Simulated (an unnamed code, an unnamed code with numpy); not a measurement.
# Band extrema and thermoelectric coefficients of GaAs (3C polytype, cell built by hand), part 2 of 2

Wanted: the gap, valleys, effective masses and constant-relaxation-time transport of GaAs (3C polytype, cell built by hand).

unnamed code; DFT r2SCAN, scalar-relativistic, plane waves, PAW; PAW set soft_1.

So far, gap on the ground-state mesh (eV): step 2 (a first look on a coarse mesh) 1.02; step 3 (relaxing cell and atoms, k-mesh 8×8×8, smearing width 0.02 eV) 0.970; step 8 (k-mesh 8×8×8, smearing width 0.01 eV, other band count) 0.970.

### Step 9. Boltzmann transport at constant relaxation time

Boltzmann transport with one relaxation time: doping only moves the chemical potential, and τ drops out of the Seebeck and Hall coefficients.

This step: DFT r2SCAN, scalar-relativistic, plane waves, PAW; PAW set soft_1 (unnamed code with numpy post-processing).

Numbers from this step:

```yaml
hole_density_of_states_mass_at_300_k: 1.09 m_e, all valleys
electron_density_of_states_mass_at_300_k: 0.0605 m_e, all valleys; rough where light
gap_used: 0.9699 eV
```

Rigid bands, constant relaxation time; rows that the mesh does not resolve are left out; x, y and z agree. Transport, by row, the first 40 of 43 rows:

| T (K) | doping (cm^-3, + holes) | mu - E_VBM (eV) | S x (uV/K) | sigma/tau x (1/(Ω m s)) | kappa_e/tau x (W/(m K s)) | S² sigma/tau x (W/(m K² s)) | R_H, B along z (cm³/C) | Lorenz number (1e-8 V²/K²) | conductivity mass (m_e) | minority/majority carriers | mean S with tau ~ 1/DOS (uV/K) |
| --- | --- | --- | --- | --- | --- | --- | --- | --- | --- | --- | --- |
| 300 | -1.00e21 | 1.759 | -31.5 | 1.30e20 | 9.55e14 | 1.29e11 | -0.00514 | 2.46 | 0.217 | 8.00e-32 | 15 |
| 300 | -3.00e20 | 1.55 | -44.8 | 4.84e19 | 3.41e14 | 9.72e10 | -0.0179 | 2.35 | 0.175 | 8.70e-28 | -21.4 |
| 300 | -1.00e20 | 1.435 | -74.7 | 1.90e19 | 1.39e14 | 1.06e11 | -0.0579 | 2.43 | 0.148 | 2.30e-25 | 22.5 |
| 300 | -3.00e19 | 1.345 | -69 | 7.49e18 | 6.97e13 | 3.57e10 | -0.207 | 3.1 | 0.113 | 2.40e-23 | 50.2 |
| 300 | 1.00e17 | 0.1461 | 734 | 7.20e15 | 4.39e10 | 3.88e9 | 77.2 | 2.03 | 0.391 | 5.40e-14 | 659.5 |
| 300 | 1.00e18 | 0.0863 | 535.9 | 7.21e16 | 4.39e11 | 2.07e10 | 7.71 | 2.03 | 0.391 | 5.40e-16 | 461.6 |
| 300 | 3.00e18 | 0.0573 | 441.8 | 2.17e17 | 1.32e12 | 4.24e10 | 2.56 | 2.03 | 0.39 | 5.80e-17 | 368.2 |
| 300 | 1.00e19 | 0.0242 | 340.1 | 7.30e17 | 4.40e12 | 8.45e10 | 0.756 | 2.01 | 0.386 | 4.90e-18 | 268.7 |
| 300 | 3.00e19 | -0.0095 | 250.6 | 2.24e18 | 1.32e13 | 1.41e11 | 0.242 | 1.96 | 0.378 | 4.40e-19 | 186.9 |
| 300 | 1.00e20 | -0.0567 | 157.6 | 7.80e18 | 4.42e13 | 1.94e11 | 0.0665 | 1.89 | 0.361 | 2.10e-20 | 120.5 |
| 300 | 3.00e20 | -0.1266 | 79.5 | 2.38e19 | 1.48e14 | 1.51e11 | 0.02 | 2.07 | 0.355 | 4.70e-22 | 60.6 |
| 300 | 1.00e21 | -0.2835 | 35.6 | 7.04e19 | 5.09e14 | 8.92e10 | 0.00547 | 2.41 | 0.401 | 3.30e-25 | 17.3 |
| 600 | -1.00e21 | 1.742 | -60.8 | 1.26e20 | 1.88e15 | 4.66e11 | -0.00521 | 2.49 | 0.224 | 2.10e-16 | 9.5 |
| 600 | -3.00e20 | 1.537 | -88.7 | 4.70e19 | 6.64e14 | 3.70e11 | -0.0181 | 2.35 | 0.18 | 3.80e-14 | -12.6 |
| 600 | -1.00e20 | 1.409 | -126.8 | 1.84e19 | 2.90e14 | 2.95e11 | -0.059 | 2.63 | 0.153 | 1.30e-12 | 51.4 |
| 600 | -3.00e19 | 1.295 | -130 | 7.03e18 | 1.50e14 | 1.19e11 | -0.215 | 3.56 | 0.12 | 4.10e-11 | 21.2 |
| 600 | -1.00e19 | 1.176 | -118.2 | 3.05e18 | 5.92e13 | 4.26e10 | -0.647 | 3.23 | 0.0924 | 1.20e-9 | -42.9 |
| 600 | -1.00e18 | 0.9752 | -240.9 | 3.82e17 | 5.21e12 | 2.22e10 | -6.38 | 2.27 | 0.0738 | 5.90e-7 | -190.9 |
| 600 | -1.00e17 | 0.8441 | -430.4 | 3.93e16 | 5.08e11 | 7.28e9 | -63.7 | 2.16 | 0.0718 | 7.50e-5 | -381.1 |
| 600 | 1.00e17 | 0.3528 | 815.6 | 7.62e15 | 8.61e10 | 5.07e9 | 64.8 | 1.88 | 0.37 | 7.70e-5 | 717.8 |
| 600 | 1.00e18 | 0.2336 | 618 | 7.62e16 | 7.84e11 | 2.91e10 | 6.5 | 1.72 | 0.37 | 7.70e-7 | 566.7 |
| 600 | 3.00e18 | 0.1764 | 523.5 | 2.29e17 | 2.35e12 | 6.27e10 | 2.16 | 1.71 | 0.37 | 8.40e-8 | 472.8 |
| 600 | 1.00e19 | 0.113 | 420 | 7.63e17 | 7.86e12 | 1.35e11 | 0.647 | 1.72 | 0.369 | 7.40e-9 | 370.4 |
| 600 | 3.00e19 | 0.0527 | 326.2 | 2.30e18 | 2.38e13 | 2.44e11 | 0.213 | 1.73 | 0.368 | 7.70e-10 | 279.1 |
| 600 | 1.00e20 | -0.0212 | 225.2 | 7.69e18 | 8.16e13 | 3.90e11 | 0.0621 | 1.77 | 0.366 | 5.50e-11 | 184.9 |
| 600 | 3.00e20 | -0.1104 | 138.8 | 2.28e19 | 2.64e14 | 4.40e11 | 0.0197 | 1.93 | 0.37 | 3.30e-12 | 105 |
| 600 | 1.00e21 | -0.2751 | 71.1 | 6.98e19 | 9.46e14 | 3.53e11 | 0.00544 | 2.26 | 0.404 | 4.10e-14 | 40.2 |
| 900 | -1.00e21 | 1.717 | -91 | 1.22e20 | 2.70e15 | 1.01e12 | -0.00527 | 2.47 | 0.232 | 4.30e-11 | 2.6 |
| 900 | -3.00e20 | 1.51 | -129.9 | 4.49e19 | 9.87e14 | 7.58e11 | -0.0185 | 2.44 | 0.188 | 2.10e-9 | 9.9 |
| 900 | -1.00e20 | 1.367 | -172.6 | 1.74e19 | 4.41e14 | 5.19e11 | -0.0605 | 2.81 | 0.162 | 3.90e-8 | 28.8 |
| 900 | -3.00e19 | 1.232 | -195.7 | 6.41e18 | 2.11e14 | 2.46e11 | -0.222 | 3.66 | 0.132 | 7.50e-7 | -22.5 |
| 900 | -1.00e19 | 1.112 | -214.9 | 2.60e18 | 9.06e13 | 1.20e11 | -0.685 | 3.88 | 0.109 | 1.10e-5 | -84.7 |
| 900 | -3.00e18 | 0.9917 | -271.8 | 8.87e17 | 2.92e13 | 6.55e10 | -2.28 | 3.65 | 0.0953 | 1.70e-4 | -166.3 |
| 900 | -1.00e18 | 0.8954 | -349.2 | 3.11e17 | 1.01e13 | 3.79e10 | -6.8 | 3.59 | 0.0907 | 0.0017 | -250.1 |
| 900 | -1.00e17 | 0.7225 | -478.9 | 3.81e16 | 3.66e12 | 8.74e9 | -54.6 | 10.7 | - | 0.14 | -430.8 |
| 900 | 1.00e17 | 0.569 | 274.6 | 1.38e16 | 7.27e12 | 1.04e9 | -37.7 | 58.3 | - | 0.14 | -560.6 |
| 900 | 1.00e18 | 0.4017 | 652.9 | 7.56e16 | 2.46e12 | 3.22e10 | 5.74 | 3.62 | 0.374 | 0.0019 | 189.1 |
| 900 | 3.00e18 | 0.3164 | 569.3 | 2.25e17 | 3.93e12 | 7.28e10 | 2.01 | 1.94 | 0.376 | 2.10e-4 | 458.1 |
| 900 | 1.00e19 | 0.222 | 467 | 7.48e17 | 1.18e13 | 1.63e11 | 0.606 | 1.75 | 0.377 | 1.80e-5 | 414 |
| 900 | 3.00e19 | 0.1341 | 373 | 2.24e18 | 3.52e13 | 3.12e11 | 0.201 | 1.75 | 0.377 | 2.00e-6 | 325.9 |

Mean of the diagonal. Seebeck coefficient against p-type doping:

| p-type doping (cm^-3) | 300 K (μV/K) | 600 K (μV/K) | 900 K (μV/K) |
| --- | --- | --- | --- |
| 1.0e17 | 734 | 816 | 275 |
| 1.0e18 | 536 | 618 | 653 |
| 3.0e18 | 442 | 524 | 569 |
| 1.0e19 | 340 | 420 | 467 |
| 3.0e19 | 251 | 326 | 373 |
| 1.0e20 | 158 | 225 | 271 |
| 3.0e20 | 79.5 | 139 | 183 |
| 1.0e21 | 35.6 | 71.1 | 103 |

Density of states against energy, zero at the valence-band maximum; read off at these points:

| energy (eV) | density of states (states/eV/cell) |
| --- | --- |
| -1.48 | 1.36 |
| -1.40 | 1.31 |
| -1.20 | 1.22 |
| -1.00 | 0.768 |
| -0.80 | 0.605 |
| -0.60 | 0.459 |
| -0.40 | 0.317 |
| -0.20 | 0.209 |
| 0.00 | 0.014 |
| 0.20 | 0 |
| 0.40 | 0 |
| 0.60 | 0 |
| 0.80 | 0 |
| 1.00 | 0.001 |
| 1.20 | 0.00200 |
| 1.40 | 0.0470 |
| 1.60 | 0.124 |
| 1.80 | 0.291 |
| 2.00 | 0.576 |
| 2.20 | 0.802 |
| 2.40 | 1.13 |

The hot, lightly doped rows show conduction by both carriers. Its onset is set by the gap, which a semilocal level does not get right.

Settings: bands on 18×18×18 points, 1247 star functions (5 a point), sums on 108×108×108; no shift of the gap.

The thermal density-of-states mass of electrons, 0.060 mₑ, differs from 0.051 mₑ from the curvature and the valley count: the sum on the mesh is rough for so light a band.

### Step 10. Results

| Quantity | Value |
| --- | --- |
| gap | 0.970 eV, direct |
| valence-band maximum | Γ |
| conduction-band minimum | Γ |
| electron masses (mₑ) | 0.0512, 0.0512, 0.0512 |
| hole masses along [100], from the top branch down (mₑ) | 0.341, 0.341, 0.0507 |
| hole masses along [111], from the top branch down (mₑ) | 0.794, 0.794, 0.0434 |
| Seebeck coefficient at 300 K, p-type 1e19 cm⁻³ (x, y, z) | 340, 340, 340 µV/K |

**Reading.** GaAs (3C polytype, cell built by hand) has a direct gap of 0.97 eV at this level, from Γ to Γ, with conductivity masses of 0.051 mₑ (from the curvature) for electrons and 0.39 mₑ (thermal average) for holes. The conduction valley is nearly isotropic. It turns non-parabolic quickly (1.1 per eV), so the mass rises with filling. The valence top is 3-fold degenerate, so holes have several branches whose masses depend on direction. Spin–orbit coupling, left out here, would split a branch off, which lowers the hole density of states and the p-type Seebeck coefficient. At 1e20 cm⁻³ and 300 K the power factor over τ is larger for holes, by a factor of 1.8; equal relaxation times are assumed, which favours heavy bands. At low doping and high temperature, carriers excited across this gap cut the Seebeck coefficient and raise the Lorenz number. In a two-band k·p picture mₑ/m* = 1 + E_P/E_g, which gives a Kane energy of 18 eV: the mass scales with the gap, so a level that opens the gap makes the electrons heavier. Between 1e17 and 1e18 cm⁻³ the Seebeck coefficient of holes falls by 198 µV/K, the (k/e) ln 10 = 198 µV/K a decade of a non-degenerate gas. Semilocal functionals usually give gaps that are too small, and light masses that are too light along with them. Spin–orbit coupling is left out, which can shift and split bands of the heavier elements. The PAW files were made for PBE, whichever functional acts on the valence electrons. The cell was built by hand with ideal stacking and relaxed free-standing, without a substrate.

Computed beside measured:

```
                  quantity  measured           r2SCAN
    lattice constant a (Å)     5.653   5.665 (+0.2 %)
band gap (direct gap) (eV)     1.418  0.97 (-0.45 eV)
```

Measured values from pmc:9457441 (2022) and arxiv:0805.2212 (2008).

How well it matches: The lattice constant a is off by +0.2 %: good agreement. The band gap is off by -0.45 eV: a clear miss. Local and semilocal functionals usually give gaps below the measured ones. An optical gap can lie under the band gap by the exciton's binding. Zero-point and thermal motion shift the measured gap. The grades are ours: good and fair within 0.7 and 1.5 % for the lattice constant a. Zero-point motion and thermal expansion are not in the computed lattice constants.

Measured cost of this study's runs, whether or not they are used above (unnamed code, r2SCAN, GaAs, 2 atoms, cutoff 500 eV), all on 4 threads of Intel Xeon at 2.50GHz (Skylake/Cascade Lake), shared host:

| run | k-mesh | dense mesh | runs | wall time |
| --- | --- | --- | --- | --- |
| SCF | 6×6×6 | – | 1 | 3.2 s |
| cell relaxation | 8×8×8 | – | 2 | 7.3 to 16 s each |
| SCF, dense-mesh levels and bands, from a saved state | 8×8×8 | 18×18×18 | 1 | 12 s |
| SCF and states at listed k-points, from a saved state | 8×8×8 | – | 3 | 3.7 to 9.7 s each |

Each time is that of one step. Some steps read the files of earlier runs, which need not all be listed here.

[Launcher and loader lines and one remark on files are left out of these logs.]

[Logs are printed without paths, hosts, clocks, repeated set-up lines and the standing remarks that a program may print on its own settings, such as how far it seeks lower states.]

[Hosts, paths, dates, database ids (printed as entryN), source tags and the programs' standing remarks are cut or masked in the printed files.]
